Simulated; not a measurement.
**Ge_Si in Si (Fd-3m), charge +1**

Aim: the structure, spin and electronic states of Ge_Si in Si (Fd-3m) with charge +1. The model is a cell of 72 host atoms with 1 Si taken out and 1 Ge put in.

Program: an electronic-structure code. Level of theory: plane-wave PAW DFT, PBEsol; relaxation and single points of a defect supercell at fixed charge in a uniform background. Results are calculated unless marked as measured.

### 1. The starting structure

The cell holds 72 atoms: 71 Si and 1 Ge. Its edges and angles: a = 11.527 Å, b = 11.527 Å, c = 15.369 Å, α = 60.0°, β = 60.0°, γ = 60.0°. It derives from Si (space group Fd-3m). Nearest the centre at fractional (0.583, 0.583, 0.438): Ge35 at 0.00 Å, Si44 at 2.35 Å, Si60 at 2.35 Å, Si36 at 2.35 Å, Si38 at 2.35 Å, Si59 at 3.84 Å, Si43 at 3.84 Å, Si57 at 3.84 Å. The cell carries charge +1.

The host's dielectric constants go in as inputs: 13.29 for the electrons alone, 13.29 with the ions, computed on the host (DFPT, PBEsol).

The cell's shortest repeat is 11.5 Å.

The run is spin-polarised, with the moment locked to 1 μB.

### 2. Relaxation, PBEsol

The atoms start from small random displacements, which break the site symmetry. Forces are taken at the zone centre alone. The cell holds 1 electron fewer than the neutral one, with a uniform background that keeps it neutral on the whole. The electron count is odd, so at least one spin is unpaired; this run locks the moment at 1 μB.

Contents of qp1_M1.relax/input.yaml:

```yaml
crystal:
  lattice:
    - [0.0, 8.15058446, 8.15058446]
    - [8.15058446, 0.0, 8.15058446]
    - [10.86744594, 10.86744594, 0.0]
  atoms:
    - { symbol: Si, position: [0.25, 0.25, 0.1875] }
    - { symbol: Si, position: [0.16666667, 0.16666667, 0.125] }
    - { symbol: Si, position: [0.25, 0.25, 0.4375] }
    - { symbol: Si, position: [0.16666667, 0.16666667, 0.375] }
    - { symbol: Si, position: [0.25, 0.25, 0.6875] }
    - { symbol: Si, position: [0.16666667, 0.16666667, 0.625] }
    - { symbol: Si, position: [0.25, 0.25, 0.9375] }
    - { symbol: Si, position: [0.16666667, 0.16666667, 0.875] }
    - { symbol: Si, position: [0.25, 0.58333333, 0.1875] }
    - { symbol: Si, position: [0.16666667, 0.5, 0.125] }
    - { symbol: Si, position: [0.25, 0.58333333, 0.4375] }
    - { symbol: Si, position: [0.16666667, 0.5, 0.375] }
    - { symbol: Si, position: [0.25, 0.58333333, 0.6875] }
    - { symbol: Si, position: [0.16666667, 0.5, 0.625] }
    - { symbol: Si, position: [0.25, 0.58333333, 0.9375] }
    - { symbol: Si, position: [0.16666667, 0.5, 0.875] }
    - { symbol: Si, position: [0.25, 0.91666667, 0.1875] }
    - { symbol: Si, position: [0.16666667, 0.83333333, 0.125] }
    - { symbol: Si, position: [0.25, 0.91666667, 0.4375] }
    - { symbol: Si, position: [0.16666667, 0.83333333, 0.375] }
    - { symbol: Si, position: [0.25, 0.91666667, 0.6875] }
    - { symbol: Si, position: [0.16666667, 0.83333333, 0.625] }
    - { symbol: Si, position: [0.25, 0.91666667, 0.9375] }
    - { symbol: Si, position: [0.16666667, 0.83333333, 0.875] }
    - { symbol: Si, position: [0.58333333, 0.25, 0.1875] }
    - { symbol: Si, position: [0.5, 0.16666667, 0.125] }
    - { symbol: Si, position: [0.58333333, 0.25, 0.4375] }
    - { symbol: Si, position: [0.5, 0.16666667, 0.375] }
    - { symbol: Si, position: [0.58333333, 0.25, 0.6875] }
    - { symbol: Si, position: [0.5, 0.16666667, 0.625] }
    - { symbol: Si, position: [0.58333333, 0.25, 0.9375] }
    - { symbol: Si, position: [0.5, 0.16666667, 0.875] }
    - { symbol: Si, position: [0.58333333, 0.58333333, 0.1875] }
    - { symbol: Si, position: [0.5, 0.5, 0.125] }
    - { symbol: Ge, position: [0.58333333, 0.58333333, 0.4375] }
    - { symbol: Si, position: [0.5, 0.5, 0.375] }
    - { symbol: Si, position: [0.58333333, 0.58333333, 0.6875] }
    - { symbol: Si, position: [0.5, 0.5, 0.625] }
    - { symbol: Si, position: [0.58333333, 0.58333333, 0.9375] }
    - { symbol: Si, position: [0.5, 0.5, 0.875] }
    - { symbol: Si, position: [0.58333333, 0.91666667, 0.1875] }
    - { symbol: Si, position: [0.5, 0.83333333, 0.125] }
    - { symbol: Si, position: [0.58333333, 0.91666667, 0.4375] }
    - { symbol: Si, position: [0.5, 0.83333333, 0.375] }
    - { symbol: Si, position: [0.58333333, 0.91666667, 0.6875] }
    - { symbol: Si, position: [0.5, 0.83333333, 0.625] }
    - { symbol: Si, position: [0.58333333, 0.91666667, 0.9375] }
    - { symbol: Si, position: [0.5, 0.83333333, 0.875] }
    - { symbol: Si, position: [0.91666667, 0.25, 0.1875] }
    - { symbol: Si, position: [0.83333333, 0.16666667, 0.125] }
    - { symbol: Si, position: [0.91666667, 0.25, 0.4375] }
    - { symbol: Si, position: [0.83333333, 0.16666667, 0.375] }
    - { symbol: Si, position: [0.91666667, 0.25, 0.6875] }
    - { symbol: Si, position: [0.83333333, 0.16666667, 0.625] }
    - { symbol: Si, position: [0.91666667, 0.25, 0.9375] }
    - { symbol: Si, position: [0.83333333, 0.16666667, 0.875] }
    - { symbol: Si, position: [0.91666667, 0.58333333, 0.1875] }
    - { symbol: Si, position: [0.83333333, 0.5, 0.125] }
    - { symbol: Si, position: [0.91666667, 0.58333333, 0.4375] }
    - { symbol: Si, position: [0.83333333, 0.5, 0.375] }
    - { symbol: Si, position: [0.91666667, 0.58333333, 0.6875] }
    - { symbol: Si, position: [0.83333333, 0.5, 0.625] }
    - { symbol: Si, position: [0.91666667, 0.58333333, 0.9375] }
    - { symbol: Si, position: [0.83333333, 0.5, 0.875] }
    - { symbol: Si, position: [0.91666667, 0.91666667, 0.1875] }
    - { symbol: Si, position: [0.83333333, 0.83333333, 0.125] }
    - { symbol: Si, position: [0.91666667, 0.91666667, 0.4375] }
    - { symbol: Si, position: [0.83333333, 0.83333333, 0.375] }
    - { symbol: Si, position: [0.91666667, 0.91666667, 0.6875] }
    - { symbol: Si, position: [0.83333333, 0.83333333, 0.625] }
    - { symbol: Si, position: [0.91666667, 0.91666667, 0.9375] }
    - { symbol: Si, position: [0.83333333, 0.83333333, 0.875] }
  host:
    repeats: [3, 3, 4]
    atoms:
      - { symbol: Si, position: [0.75, 0.75, 0.75] }
      - { symbol: Si, position: [0.5, 0.5, 0.5] }
total_charge: 1
basis:
  ecutwfc: 420
  xc_grid: 2
hamiltonian:
  xc: pbesol
kpoints:
  mp_grid: { grid: [1, 1, 1] }
magnetization:
  spin_polarized: true
  initial_magnetization: 1
  spin_locking: { lock_magnetization: hard }
scf:
  occupations: { method: fixed }
  max_iter: 100
output:
  forces: true
  charged_corrections:
    epsilon: 13.29
    static_epsilon: 13.29
    defect_position: [0.583333, 0.583333, 0.4375]
relax:
  f_tol: 0.02
  max_steps: 80
  random_displacement: { seed: 3839 }
checkpoint:
  write: "../qp1_M1.relax.run"
  compress: false
  write_wavefunctions: true
  write_every: 100000
```

The run is started by

```
dft run input.yaml --threads 4 --pin off --max-ram 6594MiB --backend cpu --events-out ev --progress --plain --runs-dir out
```

Numbers of over 12 decimals in the logs are rounded to 6 here.

Log:

```text
[... repeated set-up lines and file paths are left out, and long positions are rounded to six places ...]
Engine: dft, x86_64-unknown-linux-gnu
Pseudopotentials: kind: paw
Pseudopotential: Si, paw, valence charge 4, recommended cutoff 420 eV (normal), Si.paw
Pseudopotential: Ge, paw, valence charge 14, recommended cutoff 420 eV (normal), Ge.paw
Functional definition: PBEsol
  exchange = pbesol_x
  correlation = pbesol_c
Crystal: 72 atoms, lattice volume = 1443.893 Å³
Basis set: ecut = 420 eV, 28153 PW (Γ), exchange–correlation on 160×160×216 points (8 copies of the dense FFT grid, shifted against one another)
Bands: 221, of which v1, the nominal top of the filled ones, is band 149 counted from 1 (148 counted from 0)
Symmetry: 1 space group operations
k-points: 1
Non-local potential: Si, projectors of the file, l = 0: 2, l = 1: 2, l = 2: 2
Non-local potential: Ge, projectors of the file, l = 0: 2, l = 1: 2, l = 2: 3, l = 3: 1
PAW form: soft (Blöchl's): semilocal exchange-correlation on the pseudo side does not see the compensation charge
PAW frozen core: Si, regenerated for the run's functional, and the local potential with it (the file was generated under x = pbe(κ = 0.804, μ = 0.219515), c = pbe(β = 0.066725))
PAW frozen core: Ge, regenerated for the run's functional, and the local potential with it (the file was generated under x = pbe(κ = 0.804, μ = 0.219515), c = pbe(β = 0.066725))
PAW one-centre angular grid: Si, 110 points (default); XC on 64 Gauss nodes
PAW one-centre angular grid: Ge, 590 points (default); XC on 64 Gauss nodes
Initial density: superposition of atomic densities (chi_scale 0.1, normalization cell)
Starting moments: Σ|m| = 1 μB on 72 of 72 sites
Initial wavefunctions: pseudopotential atomic-orbital guess
Functional: x = pbesol(κ = 0.804, μ = 0.123457), c = pbesol(β = 0.046)
SCF iter   1: F=—  HF=-48380.158199 eV  |F-HF|=—  |Δ(HF+E_count)|=         —  Δρ=2.45e-2 (↑2.45e-2 ↓2.40e-2)  dr2=3.12e1  dr2_m=5.04e-3  M=1.000 μB ∫|m|=1.003 μB  β_m=0.30  ethr=3.10e-3  ⟨swp⟩=4.0  Hψ=1518  notcnv=0  defer=140
preconditioner: auto → Resta (q_TF=auto, 2.096 Å⁻¹)  ε∞=5.6  [insulator: Δε(μ)=0.073 eV  Ē_g=7.693 eV  n_scr=224 (ndim 8)  ℏωp=16.6 eV  f_vac=0.000  ε∞_Penn≈5.6]
spin=Collinear: Resta preconditioning applied to the charge; magnetization (m = ρ↑ − ρ↓) channel mixes plain (no charge-response kernel on spin).
SCF iter   2: F=—  HF=-48376.145937 eV  |F-HF|=—  |Δ(HF+E_count)|=    4.01e0  Δρ=1.82e-2 (↑1.82e-2 ↓1.79e-2)  dr2=1.78e1  dr2_m=2.79e-3  M=1.000 μB ∫|m|=1.013 μB  β_m=0.65  ethr=3.10e-3  ⟨swp⟩=1.0  Hψ=458  notcnv=0  defer=132
SCF iter   3: F=—  HF=-48371.017031 eV  |F-HF|=—  |Δ(HF+E_count)|=    5.13e0  Δρ=1.63e-3 (↑1.62e-3 ↓1.63e-3)  dr2=1.14e-1  dr2_m=3.56e-5  M=1.000 μB ∫|m|=1.081 μB  β_m=0.82  ethr=3.10e-3  ⟨swp⟩=2.0  Hψ=603  notcnv=0  defer=139
SCF iter   4: F=—  HF=-48371.090065 eV  |F-HF|=—  |Δ(HF+E_count)|=   7.30e-2  Δρ=6.41e-4 (↑6.38e-4 ↓6.41e-4)  dr2=2.46e-2  dr2_m=1.83e-6  M=1.000 μB ∫|m|=1.084 μB  β_m=0.81  ethr=3.84e-5  ⟨swp⟩=2.0  Hψ=611  notcnv=0  defer=141
SCF iter   5: F=—  HF=-48371.094316 eV  |F-HF|=—  |Δ(HF+E_count)|=   4.25e-3  Δρ=2.41e-4 (↑2.41e-4 ↓2.41e-4)  dr2=4.26e-3  dr2_m=4.65e-7  M=1.000 μB ∫|m|=1.086 μB  β_m=0.74  ethr=8.28e-6  ⟨swp⟩=2.0  Hψ=611  notcnv=0  defer=141
SCF iter   6: F=—  HF=-48371.095330 eV  |F-HF|=—  |Δ(HF+E_count)|=   1.01e-3  Δρ=6.02e-5 (↑6.01e-5 ↓6.02e-5)  dr2=2.65e-4  dr2_m=5.85e-8  M=1.000 μB ∫|m|=1.086 μB  β_m=0.87  ethr=1.44e-6  ⟨swp⟩=2.0  Hψ=743  notcnv=0  defer=141
SCF iter   7: F=—  HF=-48371.095573 eV  |F-HF|=—  |Δ(HF+E_count)|=   2.44e-4  Δρ=9.41e-6 (↑9.17e-6 ↓9.41e-6)  dr2=1.40e-5  dr2_m=1.17e-8  M=1.000 μB ∫|m|=1.086 μB  β_m=0.85  ethr=8.94e-8  ⟨swp⟩=2.0  Hψ=607  notcnv=0  defer=141
SCF iter   8: F=-48371.095580 eV  HF=-48371.095580 eV  |F-HF|=2.43e-8  |Δ(HF+E_count)|=   6.59e-6  Δρ=2.23e-6 (↑2.15e-6 ↓2.23e-6)  dr2=5.66e-7  dr2_m=2.10e-9  M=1.000 μB ∫|m|=1.086 μB  ethr=3.37e-9  ⟨swp⟩=4.0  Hψ=1071  notcnv=0
SCF 1 converged in 8 iterations: F = -48371.095580 eV  dr2 = 5.66e-7
  greatest PAW one-centre occupation: 0.998 electrons in one spin orbital (limit 2), on the Ge atom at site 34 (counted from 0), in its partial waves of l = 2
relax step   1: F+E_penalty+E_count = -48371.09558009 eV  Δ(F+E_penalty+E_count) = +0.000e0 eV  max|allowed force component| = 1.420e0 eV/Å  Δτ_max = 0.0000 Å  (8 SCF iters, dr2 threshold 1.00e-5 eV, accepted)
[... the SCF cycles and remarks between the steps are left out from here to the last step ...]
relax step   2: F+E_penalty+E_count = -48372.93269026 eV  Δ(F+E_penalty+E_count) = -1.837e0 eV  max|allowed force component| = 4.415e-1 eV/Å  Δτ_max = 0.0828 Å  (5 SCF iters, dr2 threshold 1.00e-4 eV, accepted)
relax step   3: F+E_penalty+E_count = -48373.06974056 eV  Δ(F+E_penalty+E_count) = -1.371e-1 eV  max|allowed force component| = 1.340e-1 eV/Å  Δτ_max = 0.0347 Å  (6 SCF iters, dr2 threshold 1.22e-5 eV, accepted)
relax step   4: F+E_penalty+E_count = -48373.08102790 eV  Δ(F+E_penalty+E_count) = -1.129e-2 eV  max|allowed force component| = 1.886e-2 eV/Å  Δτ_max = 0.0112 Å  (5 SCF iters, dr2 threshold 1.66e-6 eV, accepted)
iter 1 solved again at ethr=5.49e-11 eV; its pass at ethr=3.10e-3 eV (dr2=1.63e-7 eV) is discarded
SCF iter   1: F=—  HF=-48373.081028 eV  |F-HF|=—  |Δ(HF+E_count)|=         —  Δρ=1.26e-6 (↑1.11e-6 ↓1.26e-6)  dr2=1.64e-7  dr2_m=1.99e-9  M=1.000 μB ∫|m|=1.078 μB  β_m=0.30  ethr=5.49e-11  ⟨swp⟩=1.0  Hψ=1018  notcnv=0  defer=132
iter 2 did not close the SCF: its close was put off for a magnetic moment that had not settled (scf_convergence_deferred on its scf_iter line)
SCF iter   2: F=-48373.081028 eV  HF=-48373.081028 eV  |F-HF|=1.40e-8  |Δ(HF+E_count)|=   2.46e-8  Δρ=8.46e-7 (↑6.95e-7 ↓8.46e-7)  dr2=5.61e-8  dr2_m=1.22e-9  M=1.000 μB ∫|m|=1.078 μB  β_m=0.44  ethr=3.37e-11  ⟨swp⟩=2.0  Hψ=1055  notcnv=0
iter 3 did not close the SCF: its close was put off for a magnetic moment that had not settled (scf_convergence_deferred on its scf_iter line)
SCF iter   3: F=-48373.081028 eV  HF=-48373.081028 eV  |F-HF|=5.58e-9  |Δ(HF+E_count)|=   9.12e-9  Δρ=4.38e-7 (↑3.53e-7 ↓4.38e-7)  dr2=9.96e-9  dr2_m=3.44e-10  M=1.000 μB ∫|m|=1.078 μB  β_m=0.70  ethr=1.89e-11  ⟨swp⟩=1.0  Hψ=1057  notcnv=0
SCF iter   4: F=-48373.081028 eV  HF=-48373.081028 eV  |F-HF|=5.89e-10  |Δ(HF+E_count)|=   7.14e-9  Δρ=7.18e-8 (↑6.82e-8 ↓7.18e-8)  dr2=9.10e-10  dr2_m=2.82e-12  M=1.000 μB ∫|m|=1.078 μB  ethr=3.35e-12  ⟨swp⟩=1.0  Hψ=969  notcnv=0
SCF 5 converged in 4 iterations: F = -48373.081028 eV  dr2 = 9.10e-10
relax step   5: F+E_penalty+E_count = -48373.08102803 eV  Δ(F+E_penalty+E_count) = -1.309e-7 eV  max|allowed force component| = 1.885e-2 eV/Å  Δτ_max = 0.0000 Å  (4 SCF iters, accepted)
NSCF: frozen V_eff on 1 k-points
the band table was solved once a step of the walk had ended and its energy, with any forces and stress, was formed, with the checks that follow a solve (2310 applications of the Hamiltonian). They found nothing against the state; [...]
SCF converged after 4 iterations
Magnetization: 1.0000 μB (149.0000 up, 148.0000 down)
Absolute magnetization: 1.0814 μB (∫|ρ↑−ρ↓|, with the PAW one-centre terms)
Spin contamination: 0.0003 ħ² per cell (⟨S²⟩ above its minimum at these occupations)
Per-site moments (μB) at R_I (Å): [(0.00707859, 0.967490), (0.00729266, 0.967118), (0.0072701, 0.967285), [... 69 left out ...]
Free energy (F): -48373.081028 eV
Harris-Foulkes:  -48373.081028 eV  (|F-HF|=5.89e-10)
Internal energy: -48373.081028 eV  (E = F + TS)
E sigma→0 (E₀):  -48373.081028 eV
Fermi energy:    6.292946 (↑ 6.292946, ↓ 6.261192) eV
--- Per-component energies (eV) ---
  E_band       = 165.301790
  E_kinetic    = 2990.047640
  E_local      = -5346.810035  (includes V_loc(G=0)·N_el)
  E_nonlocal   = 2261.160496
  E_hartree    = 2067.411418
  E_xc         = -3946.906087
  E_vxc        = -3377.736016  (∫ρ·V_xc dr)
  E_paw        = -37410.751781  (= ΣΔE_a)
  E_vpaw       = -496.184634  (= ΣTr[D̂ρ^β])
  E_aug_tail   = 0.000690  (compensation charges beyond the density's cutoff)
  E_ewald      = -8990.392112
  E_core_change = 3.158743  (= ΣΔE_core)
  E_smearing   = -0.000000  (= −TS)
  E_closure    = -0.000000  (closes the sum)
  E_deformation_potential = 12.595780  (in the stress; not in F)
  Σ components = -48373.081028   (vs F -48373.081028, Δ=0.00e0)
--- Forces (eV/Å), atoms counted from 1 ---
  atom   1  Si    -0.00852491     0.01154762     0.00294683
  atom   2  Si     0.00646468    -0.00910633    -0.00514215
  [... 8 atoms left out ...]
  atom  11  Si    -0.00245077     0.01665842     0.00534902
  [... 1 atom left out ...]
  atom  13  Si    -0.00263224    -0.00007475     0.00237610
  [... 13 atoms left out ...]
  atom  27  Si    -0.00590253     0.00521479     0.00012096
  [... 1 atom left out ...]
  atom  29  Si    -0.00646558     0.01301033     0.00481619
  [... 3 atoms left out ...]
  atom  33  Si     0.00231895    -0.00206944     0.00456236
  [... 1 atom left out ...]
  atom  35  Ge     0.01226445     0.01274807     0.01885149
  atom  36  Si     0.00195106    -0.00213266    -0.00525589
  [... 1 atom left out ...]
  atom  38  Si    -0.00395249     0.00177534    -0.01376576
  [... 5 atoms left out ...]
  atom  44  Si     0.00050495    -0.01207419    -0.00717471
  [... 15 atoms left out ...]
  atom  60  Si     0.00338368    -0.00850666    -0.00347110
  [... 12 atoms left out ...]
  max |Σ_I F_I| component: 1.30e-6 eV/Å
--- Charged-cell corrections in eV (Makov–Payne, q = +1.000 e, ε = 13.290) ---
  F (periodic)     = -48373.081028  (uncorrected; the corrections below are reported, never added to it)
  E_corr1          = +0.136236  (monopole, q²α_M/2εL)
  F Makov-Payne    = -48372.944792  (F + E_corr1; no measured alignment; for a localised charge, not one spread in a band: unchecked)
  no potential alignment in this run, which stands beside a crystal: run the host's input off dft write-host-input, and read the two finished runs by dft place-levels (neither reads a slab, a wire or a sheet, whose cell leaves a vacuum)
--- Band table (eV) ---
  k-point 0 ↑: bands = ["-17.8470", "-17.8366", "-17.8350", "-17.8137", [... 213 left out ...] "10.2905", "10.2931", "10.3049", "10.3374"]
  k-point 0 ↓: bands = ["-17.8447", "-17.8337", "-17.8322", "-17.8114", [... 213 left out ...] "10.2969", "10.3034", "10.3162", "10.3511"]
--- Relaxed structure (5 steps of the walk, 5 accepted, 0 SCFs on fresh bases) ---
  F+E_penalty+E_count = -48373.08102803 eV   max|allowed force component| = 1.885e-2 eV/Å
  atoms:
    - { symbol: Si, position: [0.250314, 0.249840, 0.187790] }
    - { symbol: Si, position: [0.167122, 0.165559, 0.124942] }
    [... 8 atoms left out ...]
    - { symbol: Si, position: [0.249567, 0.582913, 0.437914] }
    [... 1 atom left out ...]
    - { symbol: Si, position: [0.249493, 0.583200, 0.688684] }
    [... 13 atoms left out ...]
    - { symbol: Si, position: [0.583707, 0.248958, 0.438129] }
    [... 1 atom left out ...]
    - { symbol: Si, position: [0.583490, 0.248982, 0.688796] }
    [... 3 atoms left out ...]
    - { symbol: Si, position: [0.583907, 0.582375, 0.187786] }
    [... 1 atom left out ...]
    - { symbol: Ge, position: [0.583512, 0.582147, 0.438435] }
    - { symbol: Si, position: [0.498754, 0.497931, 0.374015] }
    [... 1 atom left out ...]
    - { symbol: Si, position: [0.498602, 0.498111, 0.628054] }
    [... 5 atoms left out ...]
    - { symbol: Si, position: [0.499549, 0.835325, 0.373955] }
    [... 15 atoms left out ...]
    - { symbol: Si, position: [0.836785, 0.497945, 0.373890] }
    [... 12 atoms left out ...]
```

It took 46 s on 4 threads of Intel Xeon Platinum 8488C (Sapphire Rapids), shared host; peak memory 2.3 GiB.

Relaxation path:

```csv
step,energy less that of the first step (eV),largest force component (eV/Å)
1,0.0000,1.4203
2,-1.8371,0.4415
3,-1.9742,0.1340
4,-1.9854,0.0189
5,-1.9854,0.0189
```

The atoms that moved most (Å, from the sites as typed, ahead of the random displacement, the mean shift of all atoms taken out):

```csv
atom,dx,dy,dz,length
Si36,-0.025,-0.026,-0.024,0.044
Si38,0.020,0.016,-0.024,0.036
Si60,-0.026,0.011,0.014,0.032
Si44,0.008,-0.020,0.015,0.027
Si37,0.013,0.008,0.007,0.017
Si13,0.014,0.003,-0.002,0.015
Si29,0.008,0.010,-0.004,0.014
Si51,-0.001,0.011,0.004,0.012
```

The largest force component ends at 0.0189 eV/Å, within the tolerance of 0.02 eV/Å. The energy fell by 1.99 eV, counted from the randomly displaced start.

Neighbours of Ge35 at the end:

```
atom  distance (Å)
Si38         2.379
Si44         2.383
Si60         2.384
Si36         2.399
Si27         3.842
Si29         3.844
Si19         3.847
Si13         3.848
Si33         3.849
Si51         3.849
Si11         3.849
Si59         3.849
Si37         3.850
Si57         3.853
Si43         3.854
Si41         3.857
```

(Part 1 of 2 ends here.)

[Logs are printed without paths, hosts, clocks, repeated set-up lines and the standing remarks that a program may print on its own settings, such as how far it seeks lower states.]

[Hosts, paths, dates, database ids (printed as entryN), source tags and the programs' standing remarks are cut or masked in the printed files.]

[A defect's name tells the site on which it was built; relaxed atoms can leave that site.]

[For some hosts the program warned that the k-mesh of the response run may be too coarse for force constants and the static dielectric constant; such warnings are not shown here.]
